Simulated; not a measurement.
## Sr2TaGaO6 (I4/m): the dielectric response by several routes

How strongly does Sr2TaGaO6 (I4/m) screen? Routes: perturbation theory, a sum over states and the RPA step of G0W0.

Method: linear response on r2SCAN, plane waves, PAW.

Report form: the programs' logs are mostly left out.

### Step 1. The starting structure

It takes space group I4/m (No. 87, tetragonal). Conventional cell: a = 5.575 Å, b = 5.575 Å, c = 7.895 Å, α = 90.00°, β = 90.00°, γ = 90.00°. Nearest to Sr lie 12 O at 2.70 to 2.89 Å. Nearest to Ta lie 6 O at 1.97 to 1.98 Å. Nearest to Ga lie 6 O at 1.97 to 1.98 Å. Nearest to O lie 1 Ga at 1.97 Å and 1 Ta at 1.97 Å and 4 Sr at 2.79 Å. Nearest to O lie 1 Ga at 1.98 Å and 1 Ta at 1.98 Å and 4 Sr at 2.70 to 2.89 Å. Farther neighbours and most contacts between anions are not listed.

As a file:

```cif
data_structure
_symmetry_space_group_name_H-M 'I4/m'
_symmetry_Int_Tables_number 87
_cell_length_a 5.5754
_cell_length_b 5.5754
_cell_length_c 7.8949
_cell_angle_alpha 90.000
_cell_angle_beta 90.000
_cell_angle_gamma 90.000
_cell_volume 245.41
loop_
_atom_site_label
_atom_site_type_symbol
_atom_site_symmetry_multiplicity
_atom_site_Wyckoff_symbol
_atom_site_fract_x
_atom_site_fract_y
_atom_site_fract_z
_atom_site_occupancy
Sr1 Sr 4 d 0.00000 0.50000 0.25000 1
Ta1 Ta 2 b 0.50000 0.50000 0.00000 1
Ga1 Ga 2 a 0.00000 0.00000 0.00000 1
O1 O 4 e 0.00000 0.00000 0.24990 1
O2 O 8 h 0.26710 0.23270 0.00000 1
```

The cell and positions come from the Crystallography Open Database and are kept as given unless a step says otherwise. Spin-orbit coupling is left out unless a step names it.

### Step 2. Response to a homogeneous field

The response to a uniform field gives ε∞, a yardstick for the screening that GW builds on its mesh.

This step: dielectric response by perturbation theory, r2SCAN, plane waves, PAW; PAW set soft_1.

input.yaml

```yaml
crystal:
  lattice:
    - [-2.787695, 2.787695, 3.94745]
    - [2.787695, -2.787695, 3.94745]
    - [2.787695, 2.787695, -3.94745]
  atoms:
    - { symbol: Sr, position: [0.75, 0.25, 0.5] }
    - { symbol: Sr, position: [0.25, 0.75, 0.5] }
    - { symbol: Ta, position: [0.5, 0.5, 0.0] }
    - { symbol: Ga, position: [0.0, 0.0, 0.0] }
    - { symbol: O, position: [0.2499, 0.2499, 0.0] }
    - { symbol: O, position: [0.7501, 0.7501, 0.0] }
    - { symbol: O, position: [0.2327, 0.2671, 0.4998] }
    - { symbol: O, position: [0.2671, 0.7673, 0.0344] }
    - { symbol: O, position: [0.7673, 0.7329, 0.5002] }
    - { symbol: O, position: [0.7329, 0.2327, 0.9656] }
kpoints:
  mp_grid: { grid: [6, 6, 6] }
hamiltonian:
  xc: r2scan
  pseudopotentials: { kind: paw, paw: { folder: soft_1 } }
scf:
  occupations: { method: fixed }
dielectric: {}
```

Launch:

```
$ dft run input.yaml --threads 2 --pin off --max-ram 92160MiB --backend cuda --events-out ev --progress --plain --runs-dir out --devices 1 --max-vram 13GiB
```

Elapsed: 2.1 min, on 1 × NVIDIA H100 80GB HBM3 (shared by 6 runs) with 2 threads of AMD EPYC 7R13 (Zen 3), shared host; peak memory 4.4 GiB.

One over ε∞ averages 0.24, near the quarter of exact exchange in PBE0.

High-frequency dielectric tensor:

```
4.15 0.00 0.00
0.00 4.15 0.00
0.00 0.00 4.16
```

Born effective charge (e), principal values of the symmetric part by kind of site:

```csv
atom,atoms with these values,low,middle,high,mean
Sr1,2,2.54,2.54,2.57,2.55
Ta3,1,6.34,6.34,6.35,6.34
Ga4,1,4.12,4.12,4.13,4.13
O5,6,-4.03,-1.87,-1.87,-2.59
```

In full for O5:

```
-1.87  0.02  0.00
-0.02 -1.87  0.00
 0.00  0.00 -4.03
```

### Step 3. Independent-particle spectrum

The independent-particle spectrum shows where the oscillator strength lies, before excitons and local fields.

This step: independent-particle optics on r2SCAN, plane waves, PAW; PAW set soft_1.

input.yaml, as its differences from that of step 2:

```diff
@@ -23,2 +23,4 @@
   occupations: { method: fixed }
-dielectric: {}
+  n_extra_bands: 84
+output:
+  optics: { e_range: [0, 25], de: 0.1, sigma: 0.2 }
```

Elapsed: 76 s, on 1 × NVIDIA H100 80GB HBM3 (shared by 6 runs) with 2 threads; peak memory 3.2 GiB; 2.2 min of CPU time.

This step gave:

| Property | Result |
| --- | --- |
| ε∞ without local fields (xx, yy, zz) | 4.281, 4.281, 4.294 |
| electrons in the f-sum (xx, yy, zz) | 59.30, 59.30, 59.37 |
| bands in the explicit sum (the static value is completed to all bands) | 125 |

The sum gives ε∞ = 4.28 and 4.29 without local fields.

The ε₂ has structure finer than the step of the table below, so its rows give means over 0.5 eV, whole bins alone (the curve runs from 0 to 25 eV). Peaks (eV: height): xx=yy 5.80: 6.33, 8.80: 4.45, 10.60: 4.42, 24.60: 3.78; zz 5.80: 6.48, 7.70: 4.56, 10.60: 4.45, 24.60: 3.80.

Independent particles, no local fields, Gaussian width 0.2 eV. Table of ε₂ by photon energy; means over each step:

```csv
photon energy (eV),xx=yy,zz
4.0,2.0e-5,3.1e-5
4.5,0.0248,0.0306
5.0,0.724,0.736
5.5,4.84,4.74
6.0,5.58,5.71
6.5,3.49,3.50
7.0,3.22,3.18
7.5,3.97,4.17
8.0,4.03,4.21
8.5,4.21,4.30
9.0,4.17,4.03
9.5,3.32,3.22
10.0,3.74,3.70
10.5,4.28,4.26
11.0,4.06,4.08
11.5,3.72,3.75
12.0,3.17,3.29
12.5,2.52,2.50
13.0,2.07,2.10
13.5,1.84,1.90
14.0,1.45,1.50
14.5,1.24,1.22
15.0,1.49,1.51
15.5,1.50,1.50
16.0,1.29,1.29
16.5,1.33,1.33
17.0,1.40,1.42
17.5,1.47,1.47
18.0,1.30,1.27
18.5,1.09,1.10
19.0,1.38,1.37
19.5,1.43,1.40
20.0,1.49,1.48
20.5,1.40,1.37
21.0,1.28,1.18
21.5,1.46,1.38
22.0,1.60,1.57
22.5,1.85,1.74
23.0,2.74,2.56
23.5,3.05,3.14
24.0,3.05,3.14
24.5,3.56,3.62
```

The loss function has structure finer than the step of the table below, so its rows give means over 1 eV, whole bins alone (the curve runs from 0 to 25 eV). Peaks (eV: height): xx=yy 14.1: 0.695, 15.7: 0.57, 18.1: 0.565; zz 14.3: 0.713, 15.7: 0.583, 18.1: 0.573, 20.5: 0.469.

Independent particles, no local fields, Gaussian width 0.2 eV. Loss function against photon energy; means over each step:

```csv
photon energy (eV),xx=yy,zz
4,1.7e-5,2.4e-5
5,0.0145,0.0145
6,0.117,0.116
7,0.126,0.123
8,0.147,0.148
9,0.194,0.202
10,0.194,0.193
11,0.232,0.230
12,0.319,0.312
13,0.477,0.470
14,0.633,0.633
15,0.499,0.503
16,0.520,0.529
17,0.452,0.459
18,0.500,0.512
19,0.383,0.395
20,0.412,0.423
21,0.384,0.396
22,0.311,0.311
23,0.260,0.251
24,0.307,0.296
```

Independent particles, no local fields, Gaussian width 0.2 eV. The ε₁ by photon energy:

```csv
photon energy (eV),xx=yy,zz
0,4.23,4.25
1,4.28,4.29
2,4.43,4.44
3,4.74,4.75
4,5.40,5.42
5,7.84,7.83
6,3.76,3.78
7,3.94,4.08
8,3.15,3.02
9,1.96,1.71
10,2.46,2.41
11,0.973,0.954
12,-0.0684,-0.0838
13,0.116,0.142
14,0.272,0.208
15,1.07,1.05
16,0.924,0.902
17,1.11,1.09
18,0.798,0.782
19,1.39,1.31
20,1.26,1.25
21,1.32,1.25
22,1.59,1.61
23,1.90,2.10
24,0.584,0.641
25,-1.68,-1.70
```

### Step 4. RPA screening from the G0W0 run

G0W0 replaces the xc potential by the self-energy, built once from these orbitals. Only a window of levels is corrected, while the sums run over the empty bands that the input names. This step takes PAW set soft_1 files.

This step: G0W0 on r2SCAN, plane waves, PAW; PAW set soft_1.

input.yaml, as its differences from that of step 3:

```diff
@@ -17,3 +17,3 @@
 kpoints:
-  mp_grid: { grid: [6, 6, 6] }
+  mp_grid: { grid: [4, 4, 4] }
 hamiltonian:
@@ -23,4 +23,7 @@
   occupations: { method: fixed }
-  n_extra_bands: 84
-output:
-  optics: { e_range: [0, 25], de: 0.1, sigma: 0.2 }
+gw:
+  n_empty_bands: 563
+  ecut_chi: 160.0
+  qp_bands: [v3, c3]
+  qp_kpoints: band_edges
+  screening: { model: contour_deformation }
```

Wall time 97 s (1 × NVIDIA H100 80GB HBM3 (shared by 6 runs) with 2 threads); peak memory 2.5 GiB; 2.6 min of CPU time.

Numbers from this step:

```yaml
bands_summed: 604
rpa_eps_infinity_on_this_mesh_eigenvalues: 3.882, 3.882, 3.895
plane_waves_in_the_screening_matrix: 537
g0w0_gap_on_the_mesh: 5.995 eV
k_of_the_valence_top: 0, 0, 0
k_of_the_conduction_bottom: 0, 0, 0
starting_gap_on_the_mesh: 4.569 eV
least_direct_g0w0_gap_on_the_computed_points: 5.995 eV
```

The gap on the mesh goes from 4.57 eV to 5.99 eV, a correction of +1.43 eV. Between the two edge states, bare exchange in place of the xc potential would open the gap by 10.24 eV, and correlation takes back 8.81 eV.

Mean over the mesh in bins of 0.25 1/Å. Table of static inverse dielectric function, diagonal by length of q+G:

```csv
length of q+G (Å⁻¹),"static inverse dielectric function, diagonal"
0.34,0.281
0.51,0.303
0.76,0.350
0.97,0.397
1.23,0.454
1.48,0.512
1.75,0.571
2.00,0.621
2.25,0.668
2.52,0.712
2.76,0.748
3.00,0.781
3.24,0.808
3.50,0.833
3.75,0.854
4.01,0.872
4.25,0.888
4.51,0.902
4.76,0.915
5.01,0.927
5.25,0.937
5.49,0.947
5.75,0.955
6.00,0.963
6.25,0.969
6.42,0.973
```

### Step 5. The values together

Times are wall times on 1 × NVIDIA H100 80GB HBM3 (shared by 6 runs) with 2 threads of AMD EPYC 7R13 (Zen 3), shared host, good to a factor of about two.

```csv
method,mesh,"ε∞, low",middle,high,mean,time
perturbation theory (local fields and xc kernel),6×6×6,4.15,4.15,4.16,4.15,2.1 min
sum over states (no local fields),6×6×6,4.28,4.28,4.29,4.29,76 s
"RPA with local fields, on the GW mesh",4×4×4,3.88,3.88,3.89,3.89,97 s
```

### Step 6. Outcome

| Quantity | Value |
| --- | --- |
| perturbation theory (local fields and xc kernel) | 4.15, 4.15, 4.16 |
| sum over states (no local fields) | 4.28, 4.28, 4.29 |
| RPA with local fields, on the GW mesh | 3.88, 3.88, 3.89 |

In words: Mean Born effective charge: Sr1 2.55, Ta3 6.34, Ga4 4.13, O5 -2.59 e. Distinct peaks of the ε₂ (xx=yy) stand at 5.8, 8.8, 10.6 and 24.6 eV; the one at 5.8 eV is strongest. Distinct peaks of the loss function (xx=yy) stand at 14.1, 15.7 and 18.1 eV; the one at 14.1 eV is strongest. The sum without local fields gives 4.29 in the mean against 4.15 by perturbation theory; local fields lower ε∞ and the xc kernel gives part of it back, though the sum also carries the error of its own mesh. The RPA values on the 4×4×4 mesh average 0.94 times those of perturbation theory (means 3.89 and 4.15). Without the xc kernel RPA should lie a little lower, as the mean does. r2SCAN usually puts the gap too low, which tends to raise ε∞. Ions are clamped, so the lattice part of the static constant is not in these numbers.

[Paths, hosts, dates, memory and timing lines, banners, echoed tables and standing remarks are left out of the program output.]

[Logs are printed without paths, hosts, clocks, repeated set-up lines and the standing remarks that a program may print on its own settings, such as how far it seeks lower states.]

[Runs of the session that timed out or met a known fault of the program may be left out.]

[Cells called generated may have been cut or substituted from an entry of the Crystallography Open Database or the Materials Project.]

[Hosts, paths, dates, database ids (printed as entryN), source tags and the programs' standing remarks are cut or masked in the printed files.]
